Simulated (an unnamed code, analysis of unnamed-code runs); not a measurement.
# Zr_Sn in monolayer SnS: energy, spin and levels, part 2 of 3

Question: what does Zr_Sn cost in monolayer SnS, which spin state does it take, and where do its states lie against the vacuum level? Model: a cell of 36 host atoms with 1 Sn taken out and 1 Zr put in, with vacuum above and below.

unnamed code; plane-wave PAW DFT, PBE; supercells relaxed in a periodic cell with vacuum, the primitive cell and the final single points with the Coulomb interaction cut along the normal.

So far. Step 4 (Band edges against the vacuum level): No search for the edges ended, so they are those of this mesh alone, and the true gap can be smaller. The valence top lies 4.73 eV and the conduction bottom 2.93 eV below the vacuum level: a gap of 1.80 eV.

## (5) Relaxing the neutral defect

Level of this step: plane-wave PAW DFT, PBE, fully periodic cell with vacuum; relaxation of a defect in a monolayer at fixed charge, a uniform background where charged (unnamed code).

Atoms start from random displacements, so no symmetry is imposed. The relaxation runs in a plain periodic cell, 17 Å high against 33 Å with the cut-off, with 14 Å between the perfect sheet and its image; that is cheaper, but a defect with a dipole feels the field of its images there.

q0.relax_smeared/input.yaml reads:

```yaml
crystal:
  lattice:
    - [12.9617324, 0.0, 0.0]
    - [0.0, 12.21947929, 0.0]
    - [0.0, 0.0, 17.0]
  atoms:
    - { symbol: Sn, position: [-0.0043725, -8.758e-05, 0.42039084] }
    - { symbol: Sn, position: [0.16206877, 0.16685982, 0.57963241] }
    - { symbol: S, position: [0.30453338, -5.519e-05, 0.57427452] }
    - { symbol: S, position: [0.13831193, 0.16673772, 0.42568275] }
    - { symbol: Sn, position: [-0.00448118, 0.33330352, 0.42037664] }
    - { symbol: Sn, position: [0.16237198, 0.50012903, 0.57983632] }
    - { symbol: S, position: [0.30495675, 0.33357701, 0.57426813] }
    - { symbol: S, position: [0.13797449, 0.50010166, 0.42596094] }
    - { symbol: Sn, position: [-0.00474474, 0.66664117, 0.42056178] }
    - { symbol: Sn, position: [0.16212717, 0.83335655, 0.57976507] }
    - { symbol: S, position: [0.30497623, 0.66659364, 0.57420996] }
    - { symbol: S, position: [0.13815568, 0.83319236, 0.42584055] }
    - { symbol: Sn, position: [0.32878327, 4.457e-05, 0.42033645] }
    - { symbol: Sn, position: [0.49534541, 0.16659862, 0.57959581] }
    - { symbol: S, position: [0.63815076, -2.377e-05, 0.57419399] }
    - { symbol: S, position: [0.47124887, 0.16663626, 0.42566929] }
    - { symbol: Sn, position: [0.32871839, 0.3335123, 0.4203321] }
    - { symbol: Zr, position: [0.49549425, 0.49997012, 0.57962098] }
    - { symbol: S, position: [0.63807353, 0.33304646, 0.57408648] }
    - { symbol: S, position: [0.47178137, 0.50008094, 0.42566816] }
    - { symbol: Sn, position: [0.32895629, 0.66677286, 0.42030531] }
    - { symbol: Sn, position: [0.49546687, 0.8334389, 0.57980402] }
    - { symbol: S, position: [0.63823014, 0.66671436, 0.57444266] }
    - { symbol: S, position: [0.47151533, 0.83333766, 0.42589106] }
    - { symbol: Sn, position: [0.66215767, 7.68e-06, 0.42030207] }
    - { symbol: Sn, position: [0.82888357, 0.16666463, 0.57960677] }
    - { symbol: S, position: [0.97186842, 3.031e-05, 0.57432441] }
    - { symbol: S, position: [0.80493573, 0.16654896, 0.4256838] }
    - { symbol: Sn, position: [0.66212745, 0.33323989, 0.42016368] }
    - { symbol: Sn, position: [0.82852309, 0.4998478, 0.57964948] }
    - { symbol: S, position: [0.97143186, 0.33318713, 0.57429478] }
    - { symbol: S, position: [0.80471849, 0.49987388, 0.42570825] }
    - { symbol: Sn, position: [0.66210144, 0.66675818, 0.42049563] }
    - { symbol: Sn, position: [0.82886054, 0.83342819, 0.57973389] }
    - { symbol: S, position: [0.97120778, 0.66653507, 0.57448344] }
    - { symbol: S, position: [0.80494152, 0.83339929, 0.42577577] }
basis:
  ecutwfc: 420
  xc_grid: 2
hamiltonian:
  xc: pbe
kpoints:
  mp_grid: { grid: [1, 1, 1] }
scf:
  occupations: { method: fermi_dirac, width: 0.01 }
  max_iter: 100
output:
  forces: true
relax:
  f_tol: 0.03
  max_steps: 80
  random_displacement: { amplitude: 0.08, seed: 727 }
```

The run is started by

```console
$ dft run input.yaml --threads 4 --pin off --max-ram 9420MiB --backend cpu --events-out ev --progress --plain --runs-dir out
```

Numbers of over 12 decimals in the logs are rounded to 6 here.

The log of the run:

```text
[...]
Crystal: 36 atoms, lattice volume = 2692.556 Å³
Basis set: ecut = 420 eV, 52619 PW (Γ), exchange–correlation on 180×180×240 points (8 copies of the dense FFT grid, shifted against one another)
Bands: 215, of which v1, the nominal top of the filled ones, is band 179 counted from 1 (178 counted from 0)
Symmetry: 1 space group operations
k-points: 1
[...]
SCF iter   1: F=—  HF=-122845.904877 eV  |F-HF|=—  |Δ(HF+E_count)|=         —  Δρ=6.06e-3  dr2=9.32e-1  ethr=1.77e-3  ⟨swp⟩=8.0  Hψ=849  notcnv=0  defer=3
[...]
SCF iter  18: F=-122845.814911 eV  HF=-122845.814914 eV  |F-HF|=2.51e-6  |Δ(HF+E_count)|=   6.60e-7  Δρ=1.53e-5  dr2=1.01e-5  ethr=6.28e-9  ⟨swp⟩=2.0  Hψ=589  notcnv=0
SCF 1 converged in 18 iterations: F = -122845.814911 eV  dr2 = 1.01e-5
[...]
relax step   1: F+E_penalty+E_count = -122845.81491146 eV  Δ(F+E_penalty+E_count) = +0.000e0 eV  max|allowed force component| = 2.244e0 eV/Å  Δτ_max = 0.0000 Å  (18 SCF iters, dr2 threshold 2.25e-5 eV, accepted)
[...]
relax step   2: F+E_penalty+E_count = -122847.04453964 eV  Δ(F+E_penalty+E_count) = -1.230e0 eV  max|allowed force component| = 1.311e0 eV/Å  Δτ_max = 0.1949 Å  (9 SCF iters, dr2 threshold 1.00e-4 eV, accepted)
relax step   3: F+E_penalty+E_count = -122847.64308708 eV  Δ(F+E_penalty+E_count) = -5.985e-1 eV  max|allowed force component| = 1.775e0 eV/Å  Δτ_max = 0.1950 Å  (7 SCF iters, dr2 threshold 1.00e-4 eV, accepted)
relax step   4: F+E_penalty+E_count = -122848.12498134 eV  Δ(F+E_penalty+E_count) = -4.819e-1 eV  max|allowed force component| = 8.514e-1 eV/Å  Δτ_max = 0.1944 Å  (7 SCF iters, dr2 threshold 1.00e-4 eV, accepted)
relax step   5: F+E_penalty+E_count = -122848.54572525 eV  Δ(F+E_penalty+E_count) = -4.207e-1 eV  max|allowed force component| = 4.099e-1 eV/Å  Δτ_max = 0.1945 Å  (7 SCF iters, dr2 threshold 1.00e-4 eV, accepted)
relax step   6: F+E_penalty+E_count = -122848.70152448 eV  Δ(F+E_penalty+E_count) = -1.558e-1 eV  max|allowed force component| = 5.135e-1 eV/Å  Δτ_max = 0.1945 Å  (7 SCF iters, dr2 threshold 3.87e-5 eV, accepted)
relax step   7: F+E_penalty+E_count = -122848.84892548 eV  Δ(F+E_penalty+E_count) = -1.474e-1 eV  max|allowed force component| = 1.495e-1 eV/Å  Δτ_max = 0.2000 Å  (7 SCF iters, dr2 threshold 6.11e-5 eV, accepted)
relax step   8: F+E_penalty+E_count = -122848.85451510 eV  Δ(F+E_penalty+E_count) = -5.590e-3 eV  max|allowed force component| = 2.587e-1 eV/Å  Δτ_max = 0.1929 Å  (9 SCF iters, dr2 threshold 1.89e-6 eV, accepted)
relax step   9: F+E_penalty+E_count = -122848.93133596 eV  Δ(F+E_penalty+E_count) = -7.682e-2 eV  max|allowed force component| = 1.462e-1 eV/Å  Δτ_max = 0.1056 Å  (8 SCF iters, dr2 threshold 5.67e-6 eV, accepted)
relax step  10: F+E_penalty+E_count = -122848.94894092 eV  Δ(F+E_penalty+E_count) = -1.760e-2 eV  max|allowed force component| = 2.106e-1 eV/Å  Δτ_max = 0.1400 Å  (8 SCF iters, dr2 threshold 6.82e-6 eV, accepted)
relax step  11: F+E_penalty+E_count = -122849.00578135 eV  Δ(F+E_penalty+E_count) = -5.684e-2 eV  max|allowed force component| = 9.004e-2 eV/Å  Δτ_max = 0.0559 Å  (7 SCF iters, dr2 threshold 1.41e-5 eV, accepted)
relax step  12: F+E_penalty+E_count = -122849.01729687 eV  Δ(F+E_penalty+E_count) = -1.152e-2 eV  max|allowed force component| = 6.239e-2 eV/Å  Δτ_max = 0.0337 Å  (7 SCF iters, dr2 threshold 1.48e-6 eV, accepted)
relax step  13: F+E_penalty+E_count = -122849.02164960 eV  Δ(F+E_penalty+E_count) = -4.353e-3 eV  max|allowed force component| = 4.309e-2 eV/Å  Δτ_max = 0.0367 Å  (8 SCF iters, accepted)
relax step  14: F+E_penalty+E_count = -122849.01976064 eV  Δ(F+E_penalty+E_count) = +1.889e-3 eV  max|allowed force component| = 8.018e-2 eV/Å  Δτ_max = 0.0586 Å  (9 SCF iters, rejected (line search))
[...]
relax step  15: F+E_penalty+E_count = -122849.02429866 eV  Δ(F+E_penalty+E_count) = -2.649e-3 eV  max|allowed force component| = 1.250e-2 eV/Å  Δτ_max = 0.0283 Å  (8 SCF iters, accepted)
SCF converged after 8 iterations
Free energy (F): -122849.024299 eV
[...]
Internal energy: -122849.024299 eV  (E = F + TS)
E sigma→0 (E₀):  -122849.024299 eV
Fermi energy:    0.706756 eV
[...]
--- Forces (eV/Å), atoms counted from 1 ---
  atom   1  Sn    -0.00046586     0.00016214     0.00935469
  atom   2  Sn    -0.00376421    -0.00421502    -0.00403403
  atom   3  S     -0.00093160     0.00023678     0.00382109
  atom   4  S      0.00580541    -0.00181818     0.00088466
  atom   5  Sn    -0.00079372     0.00052063    -0.00122745
  atom   6  Sn    -0.00641336    -0.00004219     0.00214579
  atom   7  S     -0.00364545     0.00724371    -0.00145888
  atom   8  S     -0.00197840     0.00002989    -0.00548957
  atom   9  Sn    -0.00044813    -0.00038083    -0.00168005
  atom  10  Sn    -0.00417623     0.00361634    -0.00408595
  atom  11  S     -0.00289383    -0.00744547    -0.00164837
  atom  12  S      0.00560861     0.00189871     0.00075970
  atom  13  Sn     0.00025816     0.00028966     0.00321846
  atom  14  Sn     0.00098842     0.00167792    -0.00077307
  atom  15  S      0.00092437     0.00022540     0.00218154
  atom  16  S     -0.00106890    -0.00149796    -0.00039083
  atom  17  Sn    -0.00402362    -0.00504579    -0.00843861
  atom  18  Zr     0.01250208    -0.00052735     0.00539365
  atom  19  S     -0.00094839    -0.00433947     0.00007416
  atom  20  S      0.00618208    -0.00012788     0.00325406
  atom  21  Sn    -0.00395495     0.00532387    -0.00883240
  atom  22  Sn     0.00108872    -0.00185529    -0.00058645
  atom  23  S     -0.00069355     0.00441896    -0.00014663
  atom  24  S     -0.00073015     0.00132304    -0.00072243
[...]
atom  29  Sn    -0.00652814    -0.00449818     0.00425018
  atom  30  Sn     0.00041402    -0.00012798     0.00110683
  atom  31  S      0.00381657     0.00106145    -0.00059422
  atom  32  S      0.00182186    -0.00026912    -0.00140922
  atom  33  Sn    -0.00682267     0.00444850     0.00391332
  atom  34  Sn    -0.00077481     0.00210943    -0.00056512
  atom  35  S      0.00393747    -0.00100165    -0.00056362
  atom  36  S      0.00245665     0.00585682     0.00091921
  max |Σ_I F_I| component: 1.78e-4 eV/Å
--- Relaxed structure (15 steps of the walk, 14 accepted, 0 SCFs on fresh bases) ---
  F+E_penalty+E_count = -122849.02429866 eV   max|allowed force component| = 1.250e-2 eV/Å
  atoms:
    - { symbol: Sn, position: [-0.008856, -0.000183, 0.429155] }
    - { symbol: Sn, position: [0.163513, 0.124788, 0.598449] }
    - { symbol: S, position: [0.338018, -7.12313365104617e-5, 0.574448] }
    - { symbol: S, position: [0.138264, 0.156979, 0.447107] }
    - { symbol: Sn, position: [-0.001984, 0.329411, 0.432612] }
    - { symbol: Sn, position: [0.176250, 0.499754, 0.582758] }
    - { symbol: S, position: [0.341130, 0.356652, 0.567782] }
    - { symbol: S, position: [0.141939, 0.499762, 0.432542] }
    - { symbol: Sn, position: [-0.001966, 0.670224, 0.432672] }
    - { symbol: Sn, position: [0.163521, 0.875100, 0.598505] }
    - { symbol: S, position: [0.341032, 0.642967, 0.567806] }
    - { symbol: S, position: [0.138305, 0.842738, 0.447171] }
    - { symbol: Sn, position: [0.330343, -0.000154, 0.419463] }
    - { symbol: Sn, position: [0.494901, 0.166989, 0.574788] }
    - { symbol: S, position: [0.639917, -0.000244, 0.571054] }
    - { symbol: S, position: [0.471264, 0.166987, 0.420962] }
    - { symbol: Sn, position: [0.318342, 0.324561, 0.416819] }
    - { symbol: Zr, position: [0.480852, 0.499863, 0.533259] }
    - { symbol: S, position: [0.619452, 0.355637, 0.559263] }
    - { symbol: S, position: [0.460936, 0.499857, 0.393584] }
    - { symbol: Sn, position: [0.318257, 0.675110, 0.416851] }
    - { symbol: Sn, position: [0.494815, 0.832693, 0.574822] }
    - { symbol: S, position: [0.619408, 0.644127, 0.559310] }
    - { symbol: S, position: [0.471134, 0.832669, 0.420997] }
    - { symbol: Sn, position: [0.663672, -0.000207, 0.419007] }
    - { symbol: Sn, position: [0.814575, 0.169228, 0.585818] }
    - { symbol: S, position: [0.943654, -0.000155, 0.579579] }
    - { symbol: S, position: [0.803795, 0.170925, 0.431262] }
    - { symbol: Sn, position: [0.668115, 0.342032, 0.410371] }
    - { symbol: Sn, position: [0.829967, 0.499836, 0.583592] }
    - { symbol: S, position: [0.968946, 0.333062, 0.582574] }
    - { symbol: S, position: [0.816201, 0.499871, 0.427104] }
    - { symbol: Sn, position: [0.668136, 0.657656, 0.410409] }
    - { symbol: Sn, position: [0.814615, 0.830429, 0.585845] }
    - { symbol: S, position: [0.969037, 0.666531, 0.582621] }
    - { symbol: S, position: [0.803879, 0.828681, 0.431287] }
```

The job ended after 2.3 min (4 threads of Arm Neoverse V2, shared host; peak memory 2.3 GiB; 8.7 min of CPU time).

In the next tables energies count from the displaced start, and moves from the positions in the input.

The steps of the relaxation:

```csv
step,energy less that of the first step (eV),largest force component (eV/Å)
1,0.0000,2.2444
2,-1.2296,1.3110
3,-1.8282,1.7746
4,-2.3101,0.8514
5,-2.7308,0.4099
6,-2.8866,0.5135
7,-3.0340,0.1495
8,-3.0396,0.2587
9,-3.1164,0.1462
10,-3.1340,0.2106
11,-3.1909,0.0900
12,-3.2024,0.0624
13,-3.2067,0.0431
14,-3.2049,0.0802
15,-3.2094,0.0125
```

Relaxation step 14 was tried and not accepted.

The atoms that moved most (Å, from the sites as typed, ahead of the random displacement, the mean shift of all atoms taken out):

```csv
atom,dx,dy,dz,length
Zr18,-0.193,0.001,-0.788,0.812
Sn2,0.016,-0.512,0.320,0.604
Sn10,0.015,0.512,0.318,0.603
S20,-0.143,-0.001,-0.546,0.564
S7,0.466,0.284,-0.111,0.557
S11,0.464,-0.287,-0.109,0.557
S23,-0.247,-0.274,-0.258,0.450
S19,-0.244,0.278,-0.252,0.448
```

Final coordinates:

```xyz
36
Lattice="12.9617 0.0000 0.0000 0.0000 12.2195 0.0000 0.0000 0.0000 17.0000" Properties=species:S:1:pos:R:3
Sn   -0.1148   -0.0022    7.2956
Sn    2.1194    1.5248   10.1736
S     4.3813   -0.0009    9.7656
S     1.7921    1.9182    7.6008
Sn   -0.0257    4.0252    7.3544
Sn    2.2845    6.1067    9.9069
S     4.4216    4.3581    9.6523
S     1.8398    6.1068    7.3532
Sn   -0.0255    8.1898    7.3554
Sn    2.1195   10.6933   10.1746
S     4.4204    7.8567    9.6527
S     1.7927   10.2978    7.6019
Sn    4.2818   -0.0019    7.1309
Sn    6.4148    2.0405    9.7714
S     8.2944   -0.0030    9.7079
S     6.1084    2.0405    7.1564
Sn    4.1263    3.9660    7.0859
Zr    6.2327    6.1081    9.0654
S     8.0292    4.3457    9.5075
S     5.9745    6.1080    6.6909
Sn    4.1252    8.2495    7.0865
Sn    6.4137   10.1751    9.7720
S     8.0286    7.8709    9.5083
S     6.1067   10.1748    7.1570
Sn    8.6023   -0.0025    7.1231
Sn   10.5583    2.0679    9.9589
S    12.2314   -0.0019    9.8528
S    10.4186    2.0886    7.3315
Sn    8.6599    4.1795    6.9763
Sn   10.7578    6.1077    9.9211
S    12.5592    4.0698    9.9038
S    10.5794    6.1082    7.2608
Sn    8.6602    8.0362    6.9769
Sn   10.5588   10.1474    9.9594
S    12.5604    8.1447    9.9046
S    10.4197   10.1261    7.3319
```

Neighbours of the ideal centre at the end:

```
atom  distance (Å)
Zr18         0.931
 S23         2.388
 S19         2.391
 S11         2.719
  S7         2.721
 S20         3.311
Sn22         4.070
Sn14         4.074
```

All neutral relaxations:

```
moment (μB)  filling        outcome  structures computed  largest displacement from the input (Å)  added thickness (Å)     time
          0    fixed  not converged                    -                                        -                    -     53 s
          0  smeared      converged                   15                                     0.81                 0.77  2.3 min
```

With the common shift of the atoms taken out, the largest displacement is 0.81 Å, and the sheet with its defect is 0.77 Å thicker than the perfect one.

(Part 2 of 3 ends here.)

[Logs are printed without paths, hosts, clocks, repeated set-up lines and the standing remarks that a program may print on its own settings, such as how far it seeks lower states.]

[Hosts, paths, dates, database ids (printed as entryN), source tags and the programs' standing remarks are cut or masked in the printed files.]

[Maps of the electrostatic potential energy from the unnamed code leave out the sawtooth potential of an applied field or a dipole correction, so their vacuum need not be flat.]
